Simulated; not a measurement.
# Pb_Zn in ZnO (P6_3mc), charge +1, part 2 of 2

One charge state (+1) of a substitutional impurity in ZnO (P6_3mc), run in a cell of 72 host atoms with 1 Zn taken out and 1 Pb put in.

Plane-wave PAW DFT, r2SCAN; relaxation and single points of a defect supercell at fixed charge in a uniform background.

So far: The starting structure; Geometry, r2SCAN.

### Step 3. Levels and charges at this geometry

Level of this step: plane-wave PAW DFT, r2SCAN; single point of a charged defect supercell on the structure relaxed with r2SCAN; PAW set soft_1.

The relaxed structure is kept and the sampling changed to a 2×2×2 shifted mesh. This run also reports how far each state near the gap is spread, and the spin density at the nuclei.

The sampling is now a 2×2×2 shifted mesh.

File qp1_M1.point/input.yaml:

```yaml
crystal:
  checkpoint: "../qp1_M1.relax.run"
  host: checkpoint
total_charge: 1
basis:
  ecutwfc: 500
  xc_grid: 2
hamiltonian:
  xc: r2scan
  pseudopotentials: { kind: paw, paw: { folder: soft_1 } }
kpoints:
  mp_grid: { grid: [2, 2, 2], shift: [0.5, 0.5, 0.5] }
magnetization:
  spin_polarized: true
  initial_magnetization: 1
  spin_locking: { lock_magnetization: hard }
scf:
  occupations: { method: fermi_dirac, width: 0.01 }
  max_iter: 100
output:
  forces: true
  eigenvalues: true
  charged_corrections:
    epsilon: [5.3, 5.3, 5.34]
    static_epsilon: [10.07, 10.07, 10.93]
    defect_position: [0.444444, 0.555556, 0.500209]
  eigenstates: { localisation: true }
  populations: true
  efg: {}
  band_densities: [{ bands: [v1, v1] }, { bands: [c1, c1] }]
  write_density: true
  write_potential: true
  volumetric_format: npy
  elf: true
checkpoint:
  read: "../qp1_M1.relax.run"
  write: "../qp1_M1.point.run"
  compress: false
  write_wavefunctions: false
  write_every: 100000
```

Run with:

```
dft run input.yaml --threads 4 --pin off --max-ram 15073MiB --backend cpu --events-out ev --progress --plain --runs-dir out
```

Numbers of over 12 decimals in the logs are rounded to 6 here.

The program printed:

```text
[...]
crystal.checkpoint: the structure is that of <dir>, a `relax` run, at its step 5: its result, under r2scan at a charge of 1 e; 72 atoms read, 0 with a starting moment; crystal.structure_sha256 for this input is
Pb: output.efg is read without spin–orbit coupling, which moves field gradients at and beside such atoms by some per cent and up to a factor of two; PAW files take it under magnetization.noncollinear and magnetization.spin_orbit
[...]
Crystal: 72 atoms, lattice volume = 850.248 Å³
Basis set: ecut = 500 eV, 21561 PW (Γ), exchange–correlation on 144×144×160 points (8 copies of the dense FFT grid, shifted against one another)
Bands: 397, of which v1, the nominal top of the filled ones, is band 325 counted from 1 (324 counted from 0)
Symmetry: 1 space group operations
[...]
k-points: 4 of 8 (time reversal used)
[...]
Stability of the state it starts from, as read at its close in the collinear treatment: not read, because the mixer in use, unlike msr1, does not test its closes by its own steps (another_mixer); its run was given moments
Starting moments: Σ|m| = 1 μB on 72 of 72 sites; this step starts from the density that it was given
[...]
SCF iter   9: F=-148820.683898 eV  HF=-148820.683898 eV  |F-HF|=2.48e-8  |Δ(HF+E_count)|=   1.36e-8  Δρ=2.08e-6 (↑2.05e-6 ↓2.08e-6)  dr2=9.15e-8  dr2_τ=1.25e-9  dr2_m=6.14e-10  M=1.000 μB ∫|m|=1.209 μB  ethr=1.54e-11  ⟨swp⟩=8.9  Hψ=19607  notcnv=0
SCF 1 converged in 9 iterations: F = -148820.683898 eV  dr2 = 9.15e-8
[...]
this state was not tested for a lower state beside it, because the mixer in use, unlike msr1, does not test its closes by its own steps (another_mixer; see scf.mixing.algorithm and scf.lower_state_search)
SCF converged after 9 iterations
Magnetization: 1.0000 μB (325.0000 up, 324.0000 down)
Absolute magnetization: 1.1580 μB (∫|ρ↑−ρ↓|, with the PAW one-centre terms)
[...]
Per-site moments (μB) at R_I (Å): [(0.00035601, 0.808675), (0.000678419, 0.809070), (0.00323172, 0.807992), [... 69 left out ...]
Free energy (F): -148820.683898 eV
[...]
Internal energy: -148820.683898 eV  (E = F + TS)
E sigma→0 (E₀):  -148820.683898 eV
Fermi energy:    7.914740 (↑ 8.563637, ↓ 7.653743) eV
[...]
--- Forces (eV/Å), atoms counted from 1 ---
  atom   1  Zn    -0.01281974    -0.00444612     0.00761110
  atom   2  Zn     0.00652922    -0.00242398     0.00887565
  [... 8 atoms left out ...]
  atom  11  O      0.05782643     0.04910484    -0.00065234
  [... 2 atoms left out ...]
  atom  14  Zn    -0.00342064    -0.00032076     0.00615394
  [... 20 atoms left out ...]
  atom  35  O     -0.03701443     0.00406602     0.00262307
  atom  36  O     -0.00089640    -0.00025484     0.00330595
  [... 1 atom left out ...]
  atom  38  Pb     0.00187667    -0.00211206     0.00081195
  [... 1 atom left out ...]
  atom  40  O      0.00673621     0.00215641    -0.03703817
  [... 2 atoms left out ...]
  atom  43  O     -0.02920373    -0.05399906     0.00081426
  [... 2 atoms left out ...]
  atom  46  Zn     0.00723781     0.00582372     0.00435468
  [... 15 atoms left out ...]
  atom  62  Zn     0.02472066     0.00673124     0.00941440
  [... 7 atoms left out ...]
  atom  70  Zn     0.02279849     0.01820017     0.00860660
  [... 2 atoms left out ...]
  max |Σ_I F_I| component: 2.69e-2 eV/Å
--- PAW observables at the nuclei: V_zz in 10²¹ V/m², potentials from the cell's mean, atoms counted from 1 ---
  [... 20 lines on atoms farther from the defect left out ...]
  atom  11  O  V_zz =    +2.905292   η = 0.1732   by run symmetry: allowed
            electrostatic potential = -623.937402 V   contact ρ = 2157.308256 e/Å³   contact ρ_s (e/Å³): all electrons +0.773538, valence +1.047430
  [... 4 lines on atoms farther from the defect left out ...]
  atom  14  Zn V_zz =    +2.333718   η = 0.7377   by run symmetry: allowed
[...]
atom  35  O  V_zz =    +2.917853   η = 0.1715   by run symmetry: allowed
[...]
atom  36  O  V_zz =    -0.722828   η = 0.0488   by run symmetry: allowed
[...]
atom  38  Pb V_zz =    +3.680903   η = 0.1612   by run symmetry: allowed
[...]
atom  40  O  V_zz =    +2.519523   η = 0.0077   by run symmetry: allowed
[...]
atom  43  O  V_zz =    +2.902674   η = 0.1781   by run symmetry: allowed
[...]
atom  46  Zn V_zz =    +2.354135   η = 0.6989   by run symmetry: allowed
[...]
atom  62  Zn V_zz =    +2.179482   η = 0.7220   by run symmetry: allowed
[...]
atom  70  Zn V_zz =    +2.184202   η = 0.7590   by run symmetry: allowed
[...]
F Makov-Payne    = n/a  (the rows are of the electrons' constant alone; dft place-levels tells what screens the charge)
[...]
--- Band table (eV; the first three rows and the last of 8) ---
[...]
[... further k-points left out ...]
--- Löwdin populations: 72 sites ---
  site symbol       q [e]    m [muB]
     0     Zn     10.5108     0.0002
     1     Zn     10.5133     0.0004
  [... 8 atoms left out ...]
    10      O      7.0993     0.1579
  [... 2 atoms left out ...]
    13     Zn     10.5082     0.0021
  [... 20 atoms left out ...]
    34      O      7.1007     0.1510
    35      O      7.2950     0.0087
  [... 1 atom left out ...]
    37     Pb     12.9542     0.2143
  [... 1 atom left out ...]
    39      O      7.1076     0.1695
  [... 2 atoms left out ...]
    42      O      7.1000     0.1543
  [... 2 atoms left out ...]
    45     Zn     10.5085     0.0021
  [... 15 atoms left out ...]
    61     Zn     10.5082     0.0022
  [... 7 atoms left out ...]
    69     Zn     10.5081     0.0022
  [... 2 atoms left out ...]
  spilling = 0.008949 (of n_electrons = 649.000000)
--- Band densities, each state counted as filled ---
  window                                       electrons  max residual (eV)  cut levels
  bands: [v1, v1]                    1.000000 + 1.000000             2.5e-4           0
  bands: [c1, c1]                    1.000000 + 1.000000             1.5e-4           0
```

It took 8.8 min on 4 threads of Arm Neoverse V1, shared host; peak memory 8.3 GiB.

Under r2SCAN at a 2×2×2 shifted mesh the largest force component on this structure is 0.06 eV/Å.

States next to the filling edge at the first k-point, on the run's own zero (eigenstates.tsv). The participation number counts the atoms that a state is spread over, of 72; bands count from 0.

```csv
spin,band,energy (eV),occupation,participation,largest share on,share
down,318,6.732,1.00,56.2,O4,0.03
down,319,6.784,1.00,49.0,O63,0.04
down,320,6.794,1.00,54.5,O15,0.04
down,321,6.801,1.00,54.2,O31,0.04
down,322,6.937,1.00,56.9,O51,0.03
down,323,7.016,1.00,54.3,O52,0.03
down,324,8.308,0.00,8.3,Pb38,0.21
down,325,9.961,0.00,68.8,Pb38,0.02
down,326,10.649,0.00,59.3,O19,0.03
down,327,10.777,0.00,57.1,Zn34,0.04
down,328,11.201,0.00,58.6,Zn2,0.03
up,319,6.775,1.00,51.2,O63,0.04
up,320,6.782,1.00,53.8,O28,0.04
up,321,6.791,1.00,52.9,O44,0.04
up,322,6.925,1.00,55.8,O51,0.03
up,323,7.005,1.00,52.6,O55,0.03
up,324,7.662,1.00,8.3,Pb38,0.21
up,325,9.924,0.00,69.5,Zn53,0.02
up,326,10.623,0.00,58.6,O19,0.03
up,327,10.740,0.00,56.1,Zn34,0.04
up,328,11.176,0.00,58.6,O55,0.03
up,329,11.531,0.00,54.6,Pb38,0.05
```

Under r2SCAN at the first k-point of a 2×2×2 shifted mesh, the highest filled state is spin up, spread over 8 of 72 atoms, and the lowest empty one, 0.65 eV above it, is spin down, spread over 8 of 72 atoms.

Löwdin populations of the atoms near the centre, and their excess over far atoms of the same element, which can also hold differences between inequivalent host sites (the log counts sites from 0):

```csv
atom,distance from the centre (Å),electrons,excess
Pb38,0.02,12.954,-
O35,2.18,7.101,-0.211
O43,2.18,7.100,-0.212
O11,2.19,7.099,-0.212
O40,2.25,7.108,-0.204
O36,3.18,7.295,-0.017
Zn46,3.30,10.508,-0.005
Zn70,3.30,10.508,-0.006
```

The largest moments in the atoms' spheres: O40 0.16, O11 0.15, O43 0.15, O35 0.15, Pb38 0.08, O59 0.01 μB.

Contact couplings A = (2/3) μ0 ge μB gN μN ρs / (2S h), for each element's most abundant magnetic isotope:

```csv
atom,isotope,distance from the centre (Å),contact spin density (e/Å³),A (MHz)
Pb38,207Pb,0.02,174,24439.8
O40,17O,2.25,0.867,-77.9
O11,17O,2.19,0.774,-69.5
O43,17O,2.18,0.766,-68.8
O35,17O,2.18,0.759,-68.2
Zn9,67Zn,3.33,-0.106,-4.4
Zn41,67Zn,3.32,-0.104,-4.3
Zn33,67Zn,3.33,-0.102,-4.2
Zn13,67Zn,3.33,-0.0947,-3.9
Zn37,67Zn,3.34,-0.0943,-3.9
```

Spin density in the ac plane at fractional y = 0.556, through the centre, with atoms of Zn and O and Pb within 0.45 Å of it.

Values in e/Å³, 13 rows by 16 columns, each cell a mean:
```
 0.00  0.00  0.00  0.00  0.00  0.00  0.00  0.00  0.00  0.00  0.00  0.00  0.00  0.00  0.00  0.00
 0.00  0.00  0.00  0.00  0.00  0.00  0.00  0.00  0.00  0.00  0.00  0.00  0.00  0.00  0.00  0.00
 0.00  0.00  0.00  0.00  0.00  0.00  0.02  0.05  0.01  0.00  0.00  0.00  0.00  0.00  0.00  0.00
 0.00  0.00  0.00  0.00  0.00  0.00  0.08  0.25  0.01  0.00  0.00  0.00  0.00  0.00  0.00  0.00
 0.00  0.00  0.00  0.00  0.00  0.00  0.04  0.10  0.01  0.00  0.00  0.00  0.00  0.00  0.00  0.00
 0.00  0.00  0.00  0.00  0.00  0.02  0.02  0.00  0.03  0.01  0.00  0.00  0.00  0.00  0.00  0.00
 0.00  0.00  0.00  0.00  0.00  0.01 -0.01 -0.08  0.02  0.00  0.00  0.00  0.00  0.00  0.00  0.00
 0.00  0.00  0.00  0.00  0.00  0.00  0.02  0.03  0.01  0.00  0.00  0.00  0.00  0.00  0.00  0.00
 0.00  0.00  0.00  0.00  0.00  0.00  0.00  0.00  0.00  0.00  0.00  0.00  0.00  0.00  0.00  0.00
 0.00  0.00  0.00  0.00  0.00  0.00  0.00  0.01  0.00  0.00  0.00  0.00  0.00  0.00  0.00  0.00
 0.00  0.00  0.00  0.00  0.00  0.00  0.00  0.01  0.00  0.00  0.00  0.00  0.01  0.00  0.00  0.00
 0.00  0.00  0.00  0.00  0.00  0.00  0.00  0.00  0.00  0.00  0.00  0.00  0.00  0.00  0.00  0.00
 0.00  0.00  0.00  0.00  0.00  0.00  0.00  0.00  0.00  0.00  0.00  0.00  0.00  0.00  0.00  0.00
```
Columns run along a (9.7 Å), rows up along c (10.4 Å). Atoms in or near the plane, at fractional coordinates: Zn at (0.11, 0.00), O at (0.11, 0.19), Zn at (0.10, 0.50), O at (0.11, 0.69), Zn at (0.44, 0.00), O at (0.44, 0.20), Pb at (0.44, 0.50), O at (0.44, 0.72), Zn at (0.78, 0.00), O at (0.78, 0.19), Zn at (0.79, 0.50), O at (0.78, 0.69).

ELF in the ac plane at fractional y = 0.556, through the centre, with atoms of Zn and O and Pb within 0.45 Å of it. It is the smooth field of the valence electrons, not physical close to the nuclei.

Ten even steps from '0' (0.00) to '9' (0.79), each cell a mean:
```
110001465210001365210001365
211111466211111466311111476
211111343201101243211111354
100000111001100111100000111
112321111136752111113321111
168984111389996111268984111
399797211497598211499797211
598699311499897201698698311
489997200246653101489996200
123332101233332100123322100
110011102452245310110011111
100001112430014321110001132
100001342341024234210001355
211111453245543255311111466
211111342123421244211111344
000000111000000111100000111
113321111124431111112321111
268973111279984111258984111
499897211498797211399897211
697698211598698311598598311
489996201379986201379997201
123332000123321000123332100
110011111110011111110011100
100001233110001243110001132
```
Columns run along a (9.7 Å), rows up along c (10.4 Å). Atoms in or near the plane, at fractional coordinates: Zn at (0.11, 0.00), O at (0.11, 0.19), Zn at (0.10, 0.50), O at (0.11, 0.69), Zn at (0.44, 0.00), O at (0.44, 0.20), Pb at (0.44, 0.50), O at (0.44, 0.72), Zn at (0.78, 0.00), O at (0.78, 0.19), Zn at (0.79, 0.50), O at (0.78, 0.69).

Valence density in the ac plane at fractional y = 0.556, through the centre, with atoms of Zn and O and Pb within 0.45 Å of it. It is the smooth field of the valence electrons, not physical close to the nuclei.

Ten steps, logarithmic in the rise over the least value, from '0' (0 e/Å³) to '9' (30 e/Å³), each cell a mean:
```
137852111137852111137852111
112321111112221111112321111
000000000000000000000000000
000000000000000000000000000
000000000001110000000000000
112321111124542111112321111
135652100136652101135642111
136652100135542000136652100
024431000012221000024431000
012210000012221000012210000
125531000135542100024641000
159951000256663100137973100
147841111246653111126862111
112311111124431111112321111
000000000001100000000000000
000000000000000000000000000
000000000000000000000000000
112321111113321011112321111
135642111135652111135642111
146652100136652100136653100
024431000023431000024431000
012210000012210000012210000
024531000025531000024531000
148962100148972100148972100
```
Columns run along a (9.7 Å), rows up along c (10.4 Å). Atoms in or near the plane, at fractional coordinates: Zn at (0.11, 0.00), O at (0.11, 0.19), Zn at (0.10, 0.50), O at (0.11, 0.69), Zn at (0.44, 0.00), O at (0.44, 0.20), Pb at (0.44, 0.50), O at (0.44, 0.72), Zn at (0.78, 0.00), O at (0.78, 0.19), Zn at (0.79, 0.50), O at (0.78, 0.69).

From the caveats of place-levels on the r2SCAN run of this state at a 2×2×2 shifted mesh, each cut to its opening words:

- charge +1 (1 μB): its displacements don't fall off away from the defect: farther atoms stand 0.027 Å off the host's places
- charge +1 (1 μB): flagged: stability check not made

### Step 4. What came out

```json
{
 "charge": "+1",
 "total moment": "1.00 μB, locked in the input",
 "energy gained in the first finished relaxation of this state as set up": "2.72 eV, from the randomly displaced start",
 "largest displacement from the ideal sites": "0.27 Å",
 "neighbours of Pb38": "O 2.19, O 2.19, O 2.19, O 2.23, O 3.20, Zn 3.30, Zn 3.30, Zn 3.30, Zn 3.31, Zn 3.31, Zn 3.31, Zn 3.31, Zn 3.32, Zn 3.32 Å",
 "correction by place-levels, image charge and alignment (r2SCAN)": "0.48 eV",
 "move of Pb38 off its site": "0.02 Å",
 "highest filled state at the first k-point": "spin up, spread over 8 of 72 atoms",
 "lowest empty state at the first k-point": "0.65 eV above it, spin down, spread over 8 of 72 atoms",
 "largest moment in an atom's sphere": "0.16 μB on O40; 2 others come within a tenth of that",
 "largest contact hyperfine coupling": "24440 MHz (207Pb, Pb38)"
}
```

In words: At charge +1 the cell relaxes by 2.72 eV from its start (a figure that depends in part on that start) in its first finished relaxation; after the last one (r2SCAN) atoms stand up to 0.27 Å from the ideal sites; at the first k-point the highest filled state is spread over 8 of 72 atoms and the lowest empty one lies 0.65 eV above it. place-levels (r2SCAN) holds charge +1 at 1 μB, and puts (+1/0) at 0.62 eV above the valence top, with a gap of 1.23 eV. The energy fell by 2.721 eV from the randomly displaced start; against the sites as typed, O40 ends farthest off, by 0.27 Å, once the mean shift is taken out. Against a neutral run at the same places, place-levels reads the difference in charge as narrow (1.26 Å where it is widest against the cell, wide from 1.46 Å); the carrier so read can be that of either run. Keep in mind: r2SCAN makes the gap too small and tends to spread out bound carriers; spin–orbit coupling, which can matter with heavy atoms, is left out.

[Logs are printed without paths, hosts, clocks, repeated set-up lines and the standing remarks that a program may print on its own settings, such as how far it seeks lower states.]

[Hosts, paths, dates, database ids (printed as entryN), source tags and the programs' standing remarks are cut or masked in the printed files.]

[A defect's name tells the site on which it was built; relaxed atoms can leave that site.]

[For some hosts the program warned that the k-mesh of the response run may be too coarse for force constants and the static dielectric constant; such warnings are not shown here.]
